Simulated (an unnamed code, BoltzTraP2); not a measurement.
# TiO2 (Anatase): gap and masses at several levels of theory

Wanted: gap, extrema and masses of TiO2 (Anatase) under several levels of theory at one cell.

Calculated with the unnamed code; DFT PBEsol, scalar-relativistic, plane waves, PAW, in the first sound run; inputs show where later runs differ.

The experiments to compare with:

“Part I: determination of a structure/property transformation mechanism responsible for changes in the point of zero change of anatase titania with decreasing particle size” (2024, pmc:11477903) reports for TiO2, anatase, by UV-VIS-NIR reflection spectroscopy (commercial powder, mean particle diameter 143 nm, hand pressed, 300 K): band gap (indirect optical gap from reflection cut-off wavelength, 143 nm …) 3.261 eV [Gap from reflection cut-off wavelength, not a Tauc fit; hand-pressed powder; same powder …].

This is a report of a sequence of runs, with most program output left out.

### Step 1. The structure

It takes space group I4_1/amd (No. 141, tetragonal). The conventional cell has a = 3.784 Å, b = 3.784 Å, c = 9.515 Å, α = 90.00°, β = 90.00°, γ = 90.00°. Nearest to Ti lie 6 O at 1.93 to 1.98 Å. O has 3 Ti at 1.93 to 1.98 Å nearest. Farther neighbours and most contacts between anions are not listed.

### Step 2. Run at the given cell

The cell keeps its given size, so that the results do not carry the functional's error in volume. The ions relax in it.

The input, input.yaml:

```yaml
crystal:
  lattice:
    - [-1.8921, 1.8921, 4.7573]
    - [1.8921, -1.8921, 4.7573]
    - [1.8921, 1.8921, -4.7573]
  atoms:
    - { symbol: Ti, position: [0.0, 0.0, 0.0] }
    - { symbol: Ti, position: [0.75, 0.25, 0.5] }
    - { symbol: O, position: [0.2081, 0.2081, 0.0] }
    - { symbol: O, position: [0.9581, 0.4581, 0.5] }
    - { symbol: O, position: [0.5419, 0.0419, 0.5] }
    - { symbol: O, position: [0.7919, 0.7919, 0.0] }
kpoints:
  mp_grid: { grid: [10, 10, 10] }
hamiltonian:
  xc: pbesol
scf:
  occupations: { method: gaussian, width: 0.02 }
output:
  forces: true
  stress: true
  eigenvalues: true
  populations: true
relax:
  adjacent_minimum: "off"
  f_tol: 0.001
  max_steps: 60
```

Launch:

```sh
$ dft run input.yaml --threads 4 --pin off --max-ram 16384MiB --backend cpu --events-out ev --progress --plain --runs-dir out
```

Elapsed: 8.1 s, on 4 threads of Arm Neoverse V2, shared host; peak memory 0.49 GiB; 31 s of CPU time.

No atom moved by 0.005 Å in the relaxation.

This step gave:

```yaml
free_energy: -7199.7314 eV
pressure: -1.028 GPa
energy_per_atom: -1199.9552 eV
volume_per_atom: 11.35 Å³
vbm_k: 0, 0, 0.4
cbm_k: 0, 0, 0
gap_on_the_ground_state_mesh: 2.091 eV
direct_gap_on_the_ground_state_mesh: 2.421 eV
```

### Step 3. Effective masses

Central differences along 13 directions give the curvature at each extremum. Two step lengths are used, which the caption names.

The input, input.yaml:

```yaml
crystal:
  lattice:
    - [-1.8921, 1.8921, 4.7573]
    - [1.8921, -1.8921, 4.7573]
    - [1.8921, 1.8921, -4.7573]
  atoms:
    - { symbol: Ti, position: [0.0, 0.0, 0.0] }
    - { symbol: Ti, position: [0.75, 0.25, 0.5] }
    - { symbol: O, position: [0.2080370225, 0.2080370225, 0.0] }
    - { symbol: O, position: [0.9580370225, 0.4580370225, 0.5] }
    - { symbol: O, position: [0.5419629775, 0.0419629775, 0.5] }
    - { symbol: O, position: [0.7919629775, 0.7919629775, 0.0] }
kpoints:
  mp_grid: { grid: [10, 10, 10] }
hamiltonian:
  xc: pbesol
scf:
  occupations: { method: gaussian, width: 0.01 }
  n_extra_bands: 12
output:
  eigenvalues: true
  eigenstates:
    kpoints:
      - [0.0, 0.0, 0.0]
      - [-0.002409097, 0.002409097, 0.002409097]
      - [0.002409097, -0.002409097, 0.002409097]
      - [0.006057182, 0.006057182, -0.006057182]
      - [0.0, 0.0, 0.003406977]
      - [-0.003406977, 0.003406977, 0.0]
      - [0.002579586, 0.005986563, -0.002579586]
      - [-0.005986563, -0.002579586, 0.005986563]
      [... 151 more points cut here ...]
checkpoint:
  read: start.run
  write: ck
  compress: false
  write_wavefunctions: false
  write_every: 100000
```

The job ended after 5.6 s (4 threads; peak memory 0.47 GiB).

This step gave:

```yaml
free_energy: -7199.7315 eV
gap: 2.074 eV
least_direct_gap_at_the_extrema: 2.556 eV
```

Principal masses from central differences at 0.008 and 0.03 1/Å; none where several bands meet, where no mass tensor could be fitted or where the gap at the point is too small for a parabola. Band extrema:

| band | point | k1 | k2 | k3 | valleys in the zone | degeneracy | E - E_VBM (eV) | direct gap there (eV) | m1 (m_e) | m2 (m_e) | m3 (m_e) | DOS mass of one valley (m_e) | conductivity mass (m_e) | non-parabolicity (1/eV) |
| --- | --- | --- | --- | --- | --- | --- | --- | --- | --- | --- | --- | --- | --- | --- |
| conduction | Γ | 0 | 0 | 0 | 1 | 1 | 2.074 | 2.556 | 0.392 | 0.392 | 3.81 | 0.836 | 0.559 | - |
| valence | Γ-X 0.88 | 0 | 0 | 0.4378 | 4 | 1 | 0 | 3.235 | 0.903 | 1.68 | 2.2 | 1.49 | 1.39 | - |
| valence | M | -0.5 | -0.5 | -0.5 | 1 | 2 | -0.1247 | 2.567 | - | - | - | - | - | - |

The refined gap is 2.074 eV, 17 meV under the value on the ground-state mesh, which misses an extremum.

### Step 4. Self-consistent run, PBE with spin–orbit coupling

This step: DFT PBE, spin-orbit coupling, plane waves, PAW (unnamed code).

input.yaml, the sections that differ from step 3:

```yaml
hamiltonian:
  xc: pbe
  pseudopotentials: { kind: paw_fr }
scf:
  occupations: { method: gaussian, width: 0.01 }
output:
  forces: true
  stress: true
  eigenvalues: true
  populations: true
  write_density: true
  write_potential: true
  elf: true
  volumetric_format: npy
magnetization:
  noncollinear: true
  spin_orbit: true
# crystal, kpoints: as in step 3
# checkpoint: removed
```

It took 34 s on 4 threads; peak memory 1 GiB; 2.2 min of CPU time.

Numbers from this step:

- free energy: -7277.6170 eV
- pressure: 5.203 GPa
- energy per atom: -1212.9362 eV
- gap on the ground-state mesh: 2.138 eV
- direct gap on the ground-state mesh: 2.464 eV

At this level the gap is 2.14 eV on the k-mesh of the self-consistent run, which can miss the band edges.

### Step 5. Effective masses, PBE with spin–orbit coupling

input.yaml, the sections that differ from step 4:

```yaml
scf:
  occupations: { method: gaussian, width: 0.01 }
  n_extra_bands: 24
output:
  eigenvalues: true
  eigenstates:
    kpoints:
      - [0.0, 0.0, 0.0]
      - [-0.002409097, 0.002409097, 0.002409097]
      - [0.002409097, -0.002409097, 0.002409097]
      - [0.006057182, 0.006057182, -0.006057182]
      - [0.0, 0.0, 0.003406977]
      - [-0.003406977, 0.003406977, 0.0]
      - [0.002579586, 0.005986563, -0.002579586]
      - [-0.005986563, -0.002579586, 0.005986563]
      [... 151 more points cut here ...]
checkpoint:
  read: start.run
  write: ck
  compress: false
  write_wavefunctions: false
  write_every: 100000
# crystal, kpoints, hamiltonian, magnetization: as in step 4
```

It took 87 s on 4 threads; peak memory 1.1 GiB.

Numbers from this step:

| Item | Value |
| --- | --- |
| free energy | -7277.6171 eV |
| gap | 2.122 eV |
| valence splittings | 0.1893 eV below the top, at the valence-band maximum |
| least direct gap at the extrema | 2.592 eV |

Principal masses from central differences at 0.008 and 0.03 1/Å; none where several bands meet, where no mass tensor could be fitted or where the gap at the point is too small for a parabola. Band extrema:

| band | point | k1 | k2 | k3 | valleys in the zone | degeneracy | E - E_VBM (eV) | direct gap there (eV) | m1 (m_e) | m2 (m_e) | m3 (m_e) | DOS mass of one valley (m_e) | conductivity mass (m_e) | non-parabolicity (1/eV) |
| --- | --- | --- | --- | --- | --- | --- | --- | --- | --- | --- | --- | --- | --- | --- |
| conduction | Γ | 0 | 0 | 0 | 1 | 2 | 2.122 | 2.592 | 0.406 | 0.406 | 3.93 | 0.866 | 0.58 | - |
| valence | Γ-X 0.88 | 0 | 0 | 0.4383 | 4 | 2 | 0 | 3.252 | 0.934 | 1.71 | 2.23 | 1.53 | 1.43 | - |
| valence | M | -0.5 | -0.5 | -0.5 | 1 | 4 | -0.1261 | 2.605 | - | - | - | - | - | - |

The gap goes from 2.07 eV at the first level to 2.12 eV.

### Step 6. Self-consistent run, BLYP

This step: DFT BLYP, scalar-relativistic, plane waves, PAW (unnamed code).

input.yaml, the sections that differ from step 5:

```yaml
hamiltonian:
  xc: blyp
scf:
  occupations: { method: gaussian, width: 0.01 }
output:
  forces: true
  stress: true
  eigenvalues: true
  populations: true
# crystal, kpoints: as in step 5
# magnetization: removed
# checkpoint: removed
```

It took 3.5 s on 4 threads; peak memory 0.47 GiB; 13 s of CPU time.

This step gave:

```yaml
free_energy: -7298.3687 eV
pressure: 10.19 GPa
energy_per_atom: -1216.3948 eV
gap_on_the_ground_state_mesh: 2.136 eV
```

At this level the gap is 2.14 eV on the k-mesh of the self-consistent run, which can miss the band edges.

### Step 7. Effective masses, BLYP

The geometry of step 3 again, with the functional changed.

input.yaml, the sections that differ from step 6:

```yaml
scf:
  occupations: { method: gaussian, width: 0.01 }
  n_extra_bands: 12
output:
  eigenvalues: true
  eigenstates:
    kpoints:
      - [0.0, 0.0, 0.0]
      - [-0.002409097, 0.002409097, 0.002409097]
      - [0.002409097, -0.002409097, 0.002409097]
      - [0.006057182, 0.006057182, -0.006057182]
      - [0.0, 0.0, 0.003406977]
      - [-0.003406977, 0.003406977, 0.0]
      - [0.002579586, 0.005986563, -0.002579586]
      - [-0.005986563, -0.002579586, 0.005986563]
      [... 151 more points cut here ...]
checkpoint:
  read: start.run
  write: ck
  compress: false
  write_wavefunctions: false
  write_every: 100000
# crystal, kpoints, hamiltonian: as in step 6
```

Total energies of two functionals don't compare.

Elapsed: 5.7 s, on 4 threads; peak memory 0.47 GiB; 22 s of CPU time.

This step gave:

- gap: 2.119 eV
- gap on the ground-state mesh: 2.137 eV
- least direct gap at the extrema: 2.594 eV

Principal masses from central differences at 0.008 and 0.03 1/Å; none where several bands meet, where no mass tensor could be fitted or where the gap at the point is too small for a parabola. Band extrema:

| band | point | k1 | k2 | k3 | valleys in the zone | degeneracy | E - E_VBM (eV) | direct gap there (eV) | m1 (m_e) | m2 (m_e) | m3 (m_e) | DOS mass of one valley (m_e) | conductivity mass (m_e) | non-parabolicity (1/eV) |
| --- | --- | --- | --- | --- | --- | --- | --- | --- | --- | --- | --- | --- | --- | --- |
| conduction | Γ | 0 | 0 | 0 | 1 | 1 | 2.119 | 2.594 | 0.415 | 0.415 | 4.05 | 0.887 | 0.592 | - |
| valence | Γ-X 0.88 | 0 | 0 | 0.4396 | 4 | 1 | 0 | 3.222 | 0.95 | 1.73 | 2.23 | 1.54 | 1.44 | - |
| valence | M | -0.5 | -0.5 | -0.5 | 1 | 2 | -0.1345 | 2.599 | - | - | - | - | - | - |

The gap goes from 2.07 eV at the first level to 2.12 eV.

### Step 8. Self-consistent run, r2SCAN

The same cell under r2SCAN, with the cutoff that its files recommend.

This step: DFT r2SCAN, scalar-relativistic, plane waves, PAW (unnamed code).

input.yaml, the sections that differ from step 7:

```yaml
hamiltonian:
  xc: r2scan
scf:
  occupations: { method: gaussian, width: 0.01 }
output:
  forces: true
  stress: true
  eigenvalues: true
  populations: true
# crystal, kpoints: as in step 7
# checkpoint: removed
```

It took 9.9 s on 4 threads; peak memory 0.65 GiB; 39 s of CPU time.

Numbers from this step:

```yaml
free_energy: -7292.6618 eV
pressure: 0.5536 GPa
energy_per_atom: -1215.4436 eV
gap_on_the_ground_state_mesh: 2.520 eV
direct_gap_on_the_ground_state_mesh: 2.859 eV
```

Against step 6 (now r2SCAN and cutoff 500 eV), the gap on the ground-state mesh goes from 2.14 to 2.52 eV, the pressure goes from 10.2 GPa to 0.554 GPa and the direct gap on the ground-state mesh goes from 2.46 eV to 2.86 eV.

### Step 9. Effective masses, r2SCAN

Against step 7, at the same geometry, the functional and the cutoff change.

input.yaml, the sections that differ from step 8:

```yaml
scf:
  occupations: { method: gaussian, width: 0.01 }
  n_extra_bands: 12
output:
  eigenvalues: true
  eigenstates:
    kpoints:
      - [0.0, 0.0, 0.0]
      - [-0.002409097, 0.002409097, 0.002409097]
      - [0.002409097, -0.002409097, 0.002409097]
      - [0.006057182, 0.006057182, -0.006057182]
      - [0.0, 0.0, 0.003406977]
      - [-0.003406977, 0.003406977, 0.0]
      - [0.002579586, 0.005986563, -0.002579586]
      - [-0.005986563, -0.002579586, 0.005986563]
      [... 151 more points cut here ...]
checkpoint:
  read: start.run
  write: ck
  compress: false
  write_wavefunctions: false
  write_every: 100000
# crystal, kpoints, hamiltonian: as in step 8
```

The cutoff isn't typed and follows the default for these files.

Elapsed: 12 s, on 4 threads; peak memory 0.64 GiB; 48 s of CPU time.

This step gave:

- gap: 2.502 eV
- least direct gap at the extrema: 2.998 eV

Principal masses from central differences at 0.008 and 0.03 1/Å; none where several bands meet, where no mass tensor could be fitted or where the gap at the point is too small for a parabola. Band extrema:

| band | point | k1 | k2 | k3 | valleys in the zone | degeneracy | E - E_VBM (eV) | direct gap there (eV) | m1 (m_e) | m2 (m_e) | m3 (m_e) | DOS mass of one valley (m_e) | conductivity mass (m_e) | non-parabolicity (1/eV) |
| --- | --- | --- | --- | --- | --- | --- | --- | --- | --- | --- | --- | --- | --- | --- |
| conduction | Γ | 0 | 0 | 0 | 1 | 1 | 2.502 | 2.998 | 0.433 | 0.433 | 3.95 | 0.904 | 0.615 | - |
| valence | Γ-X 0.88 | 0 | 0 | 0.4389 | 4 | 1 | 0 | 3.626 | 0.979 | 1.68 | 2.17 | 1.53 | 1.45 | - |
| valence | M | -0.5 | -0.5 | -0.5 | 1 | 2 | -0.1383 | 2.998 | - | - | - | - | - | - |

The gap goes from 2.07 eV at the first level to 2.50 eV.

### Step 10. Ground state, PBE

The same cell under PBE, so that only the level of theory changes.

This step: DFT PBE, scalar-relativistic, plane waves, PAW (unnamed code).

input.yaml, the sections that differ from step 9:

```yaml
hamiltonian:
  xc: pbe
scf:
  occupations: { method: gaussian, width: 0.01 }
output:
  forces: true
  stress: true
  eigenvalues: true
  populations: true
# crystal, kpoints: as in step 9
# checkpoint: removed
```

Elapsed: 3.6 s, on 4 threads; peak memory 0.47 GiB; 14 s of CPU time.

This step gave:

```
free energy                         : -7277.4705 eV
pressure                            : 5.203 GPa
energy per atom                     : -1212.9118 eV
gap on the ground-state mesh        : 2.138 eV
direct gap on the ground-state mesh : 2.464 eV
```

Against step 8 (now PBE and cutoff 420 eV), the gap on the ground-state mesh goes from 2.52 to 2.14 eV, the pressure goes from 0.554 GPa to 5.20 GPa and the direct gap on the ground-state mesh goes from 2.86 eV to 2.46 eV.

### Step 11. Effective masses, PBE

Against step 9, at the same geometry, the functional and the cutoff change.

input.yaml, the sections that differ from step 10:

```yaml
scf:
  occupations: { method: gaussian, width: 0.01 }
  n_extra_bands: 12
output:
  eigenvalues: true
  eigenstates:
    kpoints:
      - [0.0, 0.0, 0.0]
      - [-0.002409097, 0.002409097, 0.002409097]
      - [0.002409097, -0.002409097, 0.002409097]
      - [0.006057182, 0.006057182, -0.006057182]
      - [0.0, 0.0, 0.003406977]
      - [-0.003406977, 0.003406977, 0.0]
      - [0.002579586, 0.005986563, -0.002579586]
      - [-0.005986563, -0.002579586, 0.005986563]
      [... 151 more points cut here ...]
checkpoint:
  read: start.run
  write: ck
  compress: false
  write_wavefunctions: false
  write_every: 100000
# crystal, kpoints, hamiltonian: as in step 10
```

It took 5.7 s on 4 threads; peak memory 0.47 GiB; 22 s of CPU time.

Numbers from this step:

* free energy: -7277.4707 eV
* gap: 2.121 eV
* least direct gap at the extrema: 2.597 eV

(Continued in part 2 of 2.)

[Launcher and loader lines and one remark on files are left out of these logs.]

[Logs are printed without paths, hosts, clocks, repeated set-up lines and the standing remarks that a program may print on its own settings, such as how far it seeks lower states.]

[Hosts, paths, dates, database ids (printed as entryN), source tags and the programs' standing remarks are cut or masked in the printed files.]
